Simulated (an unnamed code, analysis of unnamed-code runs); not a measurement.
# V_La under the (100) surface of LaS2: energy against depth, part 2 of 3

Question: does neutral V_La prefer the (100) surface of LaS2 or the inside, and by how much? The same defect is put at one site in each of several layers from the top towards the middle of one slab. Model: a cell of 48 host atoms with 1 La taken out.

unnamed code; plane-wave PAW DFT, PBE and LDA; a slab with vacuum, neutral defects.

So far. Step 2 (The clean slab): On a dense mesh the slab's energy differs by 33 meV an atom, so the supercells take one more k-point along each vector. Step 3 (Does the supercell reconstruct?): Atoms end at most 0.26 Å from the small cell's positions, with the small cell's period kept: the change of k-points moves them, and the defects are built on these positions.

## Step 4: The defect, layer by layer

Level of this step: plane-wave PAW DFT, PBE, periodic cell with vacuum; relaxation of a neutral defect in a slab (unnamed code).

Each layer's defect is relaxed from random displacements, at more than one total moment, because the electrons or holes left behind may pair or not. Layer 1 is shown in full.

Contents of layer1_M1.relax/input.yaml:

```yaml
crystal:
  lattice:
    - [8.287682, 0.0, 0.0]
    - [0.0, 8.217652, 0.0]
    - [0.0, 0.0, 27.0]
  atoms:
    - { symbol: La, position: [0.14468113, 0.37192345, 0.43223046] }
    - { symbol: La, position: [0.40576839, 0.13321156, 0.26491734] }
    - { symbol: La, position: [0.34426955, 0.63319573, 0.26491663] }
    - { symbol: La, position: [0.10537747, 0.871938, 0.43221624] }
    - { symbol: La, position: [0.15574695, 0.37048479, 0.73514958] }
    - { symbol: La, position: [0.39468398, 0.13171457, 0.56784934] }
    - { symbol: La, position: [0.35534811, 0.6317303, 0.56783742] }
    - { symbol: La, position: [0.0943185, 0.87046577, 0.73513912] }
    - { symbol: S, position: [0.17766974, 0.10686817, 0.34679882] }
    - { symbol: S, position: [0.42264161, 0.39401739, 0.3488464] }
    - { symbol: S, position: [0.32743774, 0.89399316, 0.34883262] }
    - { symbol: S, position: [0.07243966, 0.60689988, 0.34679445] }
    - { symbol: S, position: [0.1433951, 0.3650859, 0.23453878] }
    - { symbol: S, position: [0.38222079, 0.12808438, 0.45890513] }
    - { symbol: S, position: [0.36785063, 0.62806977, 0.45890279] }
    - { symbol: S, position: [0.1066617, 0.86512437, 0.23457472] }
    - { symbol: S, position: [0.1726472, 0.10963928, 0.65122214] }
    - { symbol: S, position: [0.42762206, 0.39676775, 0.65325225] }
    - { symbol: S, position: [0.32240392, 0.89675885, 0.65324994] }
    - { symbol: S, position: [0.07734721, 0.60968052, 0.65123023] }
    - { symbol: S, position: [0.13220005, 0.37557011, 0.54116936] }
    - { symbol: S, position: [0.39335378, 0.13852801, 0.7654907] }
    - { symbol: S, position: [0.35670788, 0.63849872, 0.76550057] }
    - { symbol: S, position: [0.11781454, 0.87561305, 0.54115538] }
    - { symbol: La, position: [0.64468109, 0.37193073, 0.43222194] }
    - { symbol: La, position: [0.90576733, 0.13320348, 0.26494098] }
    - { symbol: La, position: [0.84427314, 0.63319889, 0.26492735] }
    - { symbol: La, position: [0.60536909, 0.87192843, 0.43222307] }
    - { symbol: La, position: [0.89466524, 0.1317499, 0.56783134] }
    - { symbol: La, position: [0.85535486, 0.6317416, 0.56782896] }
    - { symbol: La, position: [0.59430722, 0.87041457, 0.73512086] }
    - { symbol: S, position: [0.67758257, 0.10688685, 0.34680577] }
    - { symbol: S, position: [0.92268693, 0.39403203, 0.34883327] }
    - { symbol: S, position: [0.82734076, 0.89402436, 0.34883306] }
    - { symbol: S, position: [0.57236343, 0.60692487, 0.34679963] }
    - { symbol: S, position: [0.64338204, 0.36513272, 0.23456934] }
    - { symbol: S, position: [0.8822132, 0.12808, 0.45888132] }
    - { symbol: S, position: [0.86785116, 0.62808123, 0.45889163] }
    - { symbol: S, position: [0.60665249, 0.8650876, 0.23454049] }
    - { symbol: S, position: [0.67271777, 0.10965285, 0.65123528] }
    - { symbol: S, position: [0.92764058, 0.39675388, 0.65326876] }
    - { symbol: S, position: [0.8224536, 0.89676788, 0.65327558] }
    - { symbol: S, position: [0.57737359, 0.60963269, 0.65120864] }
    - { symbol: S, position: [0.63220265, 0.37559328, 0.5411627] }
    - { symbol: S, position: [0.89342213, 0.13855099, 0.7655181] }
    - { symbol: S, position: [0.85669828, 0.63851968, 0.7655135] }
    - { symbol: S, position: [0.61784327, 0.87557514, 0.54117146] }
basis:
  ecutwfc: 420
  xc_grid: 2
hamiltonian:
  xc: pbe
kpoints:
  mp_grid: { grid: [2, 2, 1] }
magnetization:
  spin_polarized: true
  initial_magnetization: 1
  spin_locking: { lock_magnetization: hard }
scf:
  occupations: { method: fermi_dirac, width: 0.01 }
  max_iter: 100
output:
  forces: true
relax:
  f_tol: 0.03
  max_steps: 90
  random_displacement: { amplitude: 0.05, seed: 2193 }
```

Launch:

```
$ dft run input.yaml --threads 8 --pin off --max-ram 18841MiB --backend cpu --events-out ev --progress --plain --runs-dir out
```

Numbers of over 12 decimals in the logs are rounded to 6 here.

Output:

```text
[...]
Warning: where an SCF of this run starts from atoms to list the orders of its open shells, La (sites 0, 1, 2, 3, 4, 5, 6, 7, 24, 25, 26, 27, 28, 29, 30, from 0) starts with 0.13 μB on its 4f shell, in the place of the 0.02 μB that the deck gives it: an open f [...]
[...]
Crystal: 47 atoms, lattice volume = 1838.843 Å³
Basis set: ecut = 420 eV, 35951 PW (Γ), exchange–correlation on 120×120×384 points (8 copies of the dense FFT grid, shifted against one another)
Bands: 226, of which v1, the nominal top of the filled ones, is band 179 counted from 1 (178 counted from 0)
Symmetry: 1 space group operations
k-points: 4
[...]
Starting moments: Σ|m| = 1 μB on 47 of 47 sites
[...]
SCF iter   1: F=—  HF=-122661.636936 eV  |F-HF|=—  |Δ(HF+E_count)|=         —  Δρ=1.56e-2 (↑1.56e-2 ↓1.32e-2)  dr2=3.28e1  dr2_m=2.71e-1  M=1.000 μB ∫|m|=1.035 μB  β_m=0.30  ethr=3.10e-3  ⟨swp⟩=8.1  Hψ=8000  notcnv=0  defer=245
[...]
spin=Collinear: LDOS preconditioning applied to the charge; magnetization (m = ρ↑ − ρ↓) channel mixes plain (no charge-response kernel on spin).
SCF iter   2: F=—  HF=-122682.983994 eV  |F-HF|=—  |Δ(HF+E_count)|=    2.13e1  Δρ=8.85e-3 (↑8.85e-3 ↓7.70e-3)  dr2=9.87e0  dr2_m=1.41e-1  M=1.000 μB ∫|m|=1.049 μB  β_m=0.42  ethr=3.10e-3  ⟨swp⟩=4.0  Hψ=3109  notcnv=0  defer=320
[...]
SCF iter  16: F=-122694.071701 eV  HF=-122694.071703 eV  |F-HF|=1.33e-6  |Δ(HF+E_count)|=   2.09e-7  Δρ=3.30e-6 (↑2.98e-6 ↓3.30e-6)  dr2=1.70e-6  dr2_m=7.87e-8  M=1.000 μB ∫|m|=1.535 μB  ethr=1.05e-9  ⟨swp⟩=3.0  Hψ=4009  notcnv=0
SCF 1 converged in 16 iterations: F = -122694.071701 eV  dr2 = 1.70e-6
[...]
relax step   1: F+E_penalty+E_count = -122694.07170120 eV  Δ(F+E_penalty+E_count) = +0.000e0 eV  max|allowed force component| = 1.028e0 eV/Å  Δτ_max = 0.0000 Å  (16 SCF iters, dr2 threshold 2.25e-5 eV, accepted)
[...]
relax step   2: F+E_penalty+E_count = -122694.72325471 eV  Δ(F+E_penalty+E_count) = -6.516e-1 eV  max|allowed force component| = 5.809e-1 eV/Å  Δτ_max = 0.1948 Å  (13 SCF iters, dr2 threshold 6.60e-5 eV, accepted)
[...]
relax step   4: F+E_penalty+E_count = -122694.89968596 eV  Δ(F+E_penalty+E_count) = -9.834e-3 eV  max|allowed force component| = 1.602e-1 eV/Å  Δτ_max = 0.2000 Å  (8 SCF iters, dr2 threshold 3.63e-5 eV, accepted)
[...]
relax step   6: F+E_penalty+E_count = -122694.93961018 eV  Δ(F+E_penalty+E_count) = -3.563e-3 eV  max|allowed force component| = 4.102e-2 eV/Å  Δτ_max = 0.0365 Å  (11 SCF iters, accepted)
[...]
relax step   8: F+E_penalty+E_count = -122694.94289323 eV  Δ(F+E_penalty+E_count) = -3.283e-3 eV  max|allowed force component| = 2.591e-2 eV/Å  Δτ_max = 0.0375 Å  (12 SCF iters, accepted)
SCF converged after 12 iterations
Stability checked in part: among states of this total moment the steps that led to this state did not find it unstable. No probe was made; neither looks for a lower state of another moment (fixed_total_moment; see scf.lower_state_search)
Magnetization: 1.0000 μB (179.0000 up, 178.0000 down)
Absolute magnetization: 1.8161 μB (∫|ρ↑−ρ↓|, with the PAW one-centre terms)
[...]
Per-site moments (μB) at R_I (Å): [(-6.878460979696462e-5, 1.194549), (-0.00122922, 1.181781), (-0.000542489, 1.181858), [... 44 left out ...]
Free energy (F): -122694.942893 eV
[...]
Internal energy: -122694.941404 eV  (E = F + TS)
E sigma→0 (E₀):  -122694.942149 eV
Entropy (-TS):   -0.001489 eV (-0.032 meV/atom)
Fermi energy:    2.785093 (↑ 2.752679, ↓ 2.817507) eV
[...]
--- Forces (eV/Å), atoms counted from 1 ---
  atom   1  La    -0.00375930     0.00524378    -0.00486886
  atom   2  La     0.00197425     0.00277229    -0.00203303
  [... 2 atoms left out ...]
  atom   5  La     0.02028328     0.00902214    -0.00424102
  [... 12 atoms left out ...]
  atom  18  S     -0.00565351    -0.00485463     0.00154890
  [... 3 atoms left out ...]
  atom  22  S     -0.00437195    -0.00730153    -0.00158911
  atom  23  S     -0.00128235    -0.00446777    -0.00179773
  [... 7 atoms left out ...]
  atom  31  La    -0.00264120     0.00377544    -0.00339253
  [... 8 atoms left out ...]
  atom  40  S      0.00149168     0.01311047     0.01006511
  atom  41  S      0.00608084     0.00573139    -0.00054936
  [... 1 atom left out ...]
  atom  43  S      0.00538128     0.01019562     0.00456099
  [... 1 atom left out ...]
  atom  45  S     -0.02590694    -0.00396999    -0.01411118
  atom  46  S      0.00138557    -0.00382311     0.00005428
  [... 1 atom left out ...]
  max |Σ_I F_I| component: 8.53e-6 eV/Å
--- Relaxed structure (8 steps of the walk, 7 accepted, 0 SCFs on fresh bases) ---
  F+E_penalty+E_count = -122694.94289323 eV   max|allowed force component| = 2.591e-2 eV/Å
  atoms:
    - { symbol: La, position: [0.145798, 0.372192, 0.432565] }
    - { symbol: La, position: [0.404939, 0.132523, 0.263582] }
    [... 2 atoms left out ...]
    - { symbol: La, position: [0.152110, 0.368115, 0.739906] }
    [... 12 atoms left out ...]
    - { symbol: S, position: [0.426562, 0.403368, 0.653942] }
    [... 3 atoms left out ...]
    - { symbol: S, position: [0.337644, 0.101802, 0.770687] }
    - { symbol: S, position: [0.333865, 0.649148, 0.767122] }
    [... 7 atoms left out ...]
    - { symbol: La, position: [0.588801, 0.870189, 0.740955] }
    [... 8 atoms left out ...]
    - { symbol: S, position: [0.680971, 0.104107, 0.654741] }
    - { symbol: S, position: [0.929659, 0.396932, 0.653185] }
    [... 1 atom left out ...]
    - { symbol: S, position: [0.577506, 0.605298, 0.652488] }
    [... 1 atom left out ...]
    - { symbol: S, position: [0.880554, 0.132316, 0.763082] }
    - { symbol: S, position: [0.853973, 0.666450, 0.769113] }
    [... 1 atom left out ...]
```

It took 9.8 min on 8 threads of Arm Neoverse V1, shared host; peak memory 14 GiB; 74 min of CPU time.

Step by step:

```tsv
step	energy less that of the first step (eV)	largest force component (eV/Å)
1	0.0000	1.0275
2	-0.6516	0.5809
3	-0.8182	0.3372
4	-0.8280	0.1602
5	-0.8643	0.0601
6	-0.8679	0.0410
7	-0.8504	0.1472
8	-0.8712	0.0259
```

Relaxation step 7 was tried and not accepted.

The atoms that moved most (Å, from the sites as typed, ahead of the random displacement, the mean shift of all atoms taken out):

```tsv
atom	dx	dy	dz	length
S22	-0.460	-0.299	0.141	0.567
S46	-0.021	0.232	0.098	0.253
S23	-0.188	0.090	0.045	0.213
La31	-0.044	0.001	0.159	0.164
S19	0.099	0.064	-0.069	0.136
La5	-0.028	-0.017	0.129	0.134
S45	-0.105	-0.049	-0.065	0.133
S40	0.070	-0.043	0.096	0.126
```

The atoms nearest to the centre after the run:

```tsv
atom	distance (Å)
S45	2.805
S18	2.913
S43	3.021
S46	3.075
S40	3.090
S41	3.177
S22	3.570
S23	3.621
```

All relaxations:

```tsv
layer	depth (Å)	moment (μB)	outcome	structures computed	largest displacement from the input (Å)	time
1	0.82	1	converged	8	0.57	9.8 min
1	0.82	3	converged	12	0.64	15 min
2	5.34	1	converged	8	0.27	10 min
2	5.34	3	converged	8	0.22	9.1 min
```

The relaxation ends 19 meV an atom lower than the displaced start, with a largest force component of 0.026 eV/Å.

## Step 5: Energies and states

Single points on the relaxed structures give the energies, all at one sampling, and show where the defect's states lie.

Contents of layer2_M1.point.pbe/input.yaml:

```yaml
crystal:
  lattice:
    - [8.287682, 0.0, 0.0]
    - [0.0, 8.217652, 0.0]
    - [0.0, 0.0, 27.0]
  atoms:
    - { symbol: La, position: [0.14150462, 0.37549378, 0.43675373] }
    - { symbol: La, position: [0.40493354, 0.12743591, 0.26085229] }
[... 11 atom lines left out ...]
    - { symbol: S, position: [0.37526579, 0.62813496, 0.45407753] }
[... 2 atom lines left out ...]
    - { symbol: S, position: [0.42598495, 0.39493928, 0.65627973] }
[... 2 atom lines left out ...]
    - { symbol: S, position: [0.12456569, 0.36947816, 0.54128263] }
[... 2 atom lines left out ...]
    - { symbol: S, position: [0.11581591, 0.88309353, 0.54074118] }
[... 19 atom lines left out ...]
    - { symbol: S, position: [0.58139, 0.58951882, 0.65404] }
[... 3 atom lines left out ...]
    - { symbol: S, position: [0.63747568, 0.88934914, 0.53999315] }
basis:
  ecutwfc: 420
  xc_grid: 2
hamiltonian:
  xc: pbe
kpoints:
  mp_grid: { grid: [2, 2, 1] }
magnetization:
  spin_polarized: true
  initial_magnetization: 1
  spin_locking: { lock_magnetization: hard }
scf:
  occupations: { method: fermi_dirac, width: 0.01 }
  max_iter: 80
output:
  forces: true
  eigenvalues: true
  eigenstates: { localisation: true }
  populations: true
checkpoint:
  write: "../layer2_M1.point.pbe.run"
  compress: false
  write_wavefunctions: false
  write_every: 100000
```

Output:

```text
[...]
La: projections on atomic orbitals take those of the free atom [Kr 4d10] 4f0 5s2 5p6 5d1 6s2, of charge +0.00 (hamiltonian.pseudopotentials.projection_atoms); the dataset's partial waves leave at most 1.9e-5 of an orbital's norm unspanned inside its sphere
[...]
Crystal: 47 atoms, lattice volume = 1838.843 Å³
Basis set: ecut = 420 eV, 35951 PW (Γ), exchange–correlation on 120×120×384 points (8 copies of the dense FFT grid, shifted against one another)
Bands: 226, of which v1, the nominal top of the filled ones, is band 179 counted from 1 (178 counted from 0)
Symmetry: 1 space group operations
[...]
k-points: 4
[...]
Starting moments: Σ|m| = 1 μB on 47 of 47 sites
[...]
SCF iter   1: F=—  HF=-122662.153864 eV  |F-HF|=—  |Δ(HF+E_count)|=         —  Δρ=1.55e-2 (↑1.55e-2 ↓1.36e-2)  dr2=3.23e1  dr2_m=2.63e-1  M=1.000 μB ∫|m|=1.021 μB  β_m=0.30  ethr=3.10e-3  ⟨swp⟩=9.2  Hψ=7841  notcnv=0  defer=207
[...]
spin=Collinear: Resta preconditioning applied to the charge; magnetization (m = ρ↑ − ρ↓) channel mixes plain (no charge-response kernel on spin).
SCF iter   2: F=—  HF=-122682.636821 eV  |F-HF|=—  |Δ(HF+E_count)|=    2.05e1  Δρ=1.02e-2 (↑1.02e-2 ↓9.13e-3)  dr2=1.24e1  dr2_m=1.38e-1  M=1.000 μB ∫|m|=1.041 μB  β_m=0.54  ethr=3.10e-3  ⟨swp⟩=4.0  Hψ=3174  notcnv=0  defer=296
[...]
SCF iter  13: F=-122694.990075 eV  HF=-122694.990075 eV  |F-HF|=5.56e-9  |Δ(HF+E_count)|=   2.65e-8  Δρ=2.95e-7 (↑2.95e-7 ↓2.79e-7)  dr2=1.43e-8  dr2_m=2.09e-10  M=1.000 μB ∫|m|=1.095 μB  ethr=2.80e-11  ⟨swp⟩=33.9  Hψ=18113  notcnv=0
SCF 1 converged in 13 iterations: F = -122694.990075 eV  dr2 = 1.43e-8
[...]
SCF converged after 13 iterations
[...]
Magnetization: 1.0000 μB (179.0000 up, 178.0000 down)
Absolute magnetization: 1.0954 μB (∫|ρ↑−ρ↓|, with the PAW one-centre terms)
[...]
Per-site moments (μB) at R_I (Å): [(-0.000222631, 1.165808), (0.000305717, 1.190738), (-2.980622828354404e-5, 1.190060), [... 44 left out ...]
Free energy (F): -122694.990075 eV
[...]
Internal energy: -122694.987205 eV  (E = F + TS)
E sigma→0 (E₀):  -122694.988640 eV
Entropy (-TS):   -0.002870 eV (-0.061 meV/atom)
Fermi energy:    2.801493 (↑ 2.848373, ↓ 2.754613) eV
[...]
--- Forces (eV/Å), atoms counted from 1 ---
  atom   1  La     0.00122404     0.00131876     0.00719113
  atom   2  La     0.00197501     0.00311411    -0.00193611
  [... 11 atoms left out ...]
  atom  14  S      0.00041279     0.00204874    -0.00074715
  [... 2 atoms left out ...]
  atom  17  S     -0.00434578     0.00330791    -0.00749991
  atom  18  S     -0.00318708     0.01712880     0.00218114
  atom  19  S      0.01049656     0.00676084    -0.00466448
  atom  20  S     -0.00362855    -0.00421093    -0.01089906
  [... 2 atoms left out ...]
  atom  23  S     -0.00383883    -0.00429391    -0.00756125
  [... 6 atoms left out ...]
  atom  30  La     0.00238762    -0.00202679     0.00013791
  [... 12 atoms left out ...]
  atom  43  S      0.00159061     0.00607641    -0.00976325
  atom  44  S      0.00162369    -0.00034873    -0.00331511
  [... 2 atoms left out ...]
  atom  47  S      0.00339407    -0.00344514    -0.00505477
  max |Σ_I F_I| component: 5.47e-5 eV/Å
--- Band table (eV; the first three rows and the last of 8) ---
[...]
[... further k-points left out ...]
--- Löwdin populations: 47 sites ---
  site symbol       q [e]    m [muB]
     0     La     10.4837    -0.0019
     1     La     10.3828     0.0006
  [... 11 atoms left out ...]
    13      S      6.3233     0.1332
  [... 2 atoms left out ...]
    16      S      6.0210     0.1177
    17      S      6.0524     0.0305
    18      S      6.0485     0.0322
    19      S      6.3516     0.0315
  [... 2 atoms left out ...]
    22      S      6.3429     0.0189
  [... 6 atoms left out ...]
    29     La     10.4171     0.0003
  [... 12 atoms left out ...]
    42      S      5.9992     0.2585
    43      S      6.3302     0.0192
  [... 2 atoms left out ...]
    46      S      6.3343     0.0271
  spilling = 0.004007 (of n_electrons = 357.000000)
```

It took 2.5 min on 8 threads; peak memory 14 GiB; 18 min of CPU time.

In the SCF lines HF is the Harris–Foulkes energy and dr2 the Hartree energy of the density residual, in eV; the loop may stop once dr2 is under the threshold and the program's other checks hold. Hψ counts applications of the Hamiltonian.

(Part 2 of 3 ends here.)

[Logs are printed without paths, hosts, clocks, repeated set-up lines and the standing remarks that a program may print on its own settings, such as how far it seeks lower states.]

[Hosts, paths, dates, database ids (printed as entryN), source tags and the programs' standing remarks are cut or masked in the printed files.]

[Maps of the electrostatic potential energy from the unnamed code leave out the sawtooth potential of an applied field or a dipole correction, so their vacuum need not be flat.]
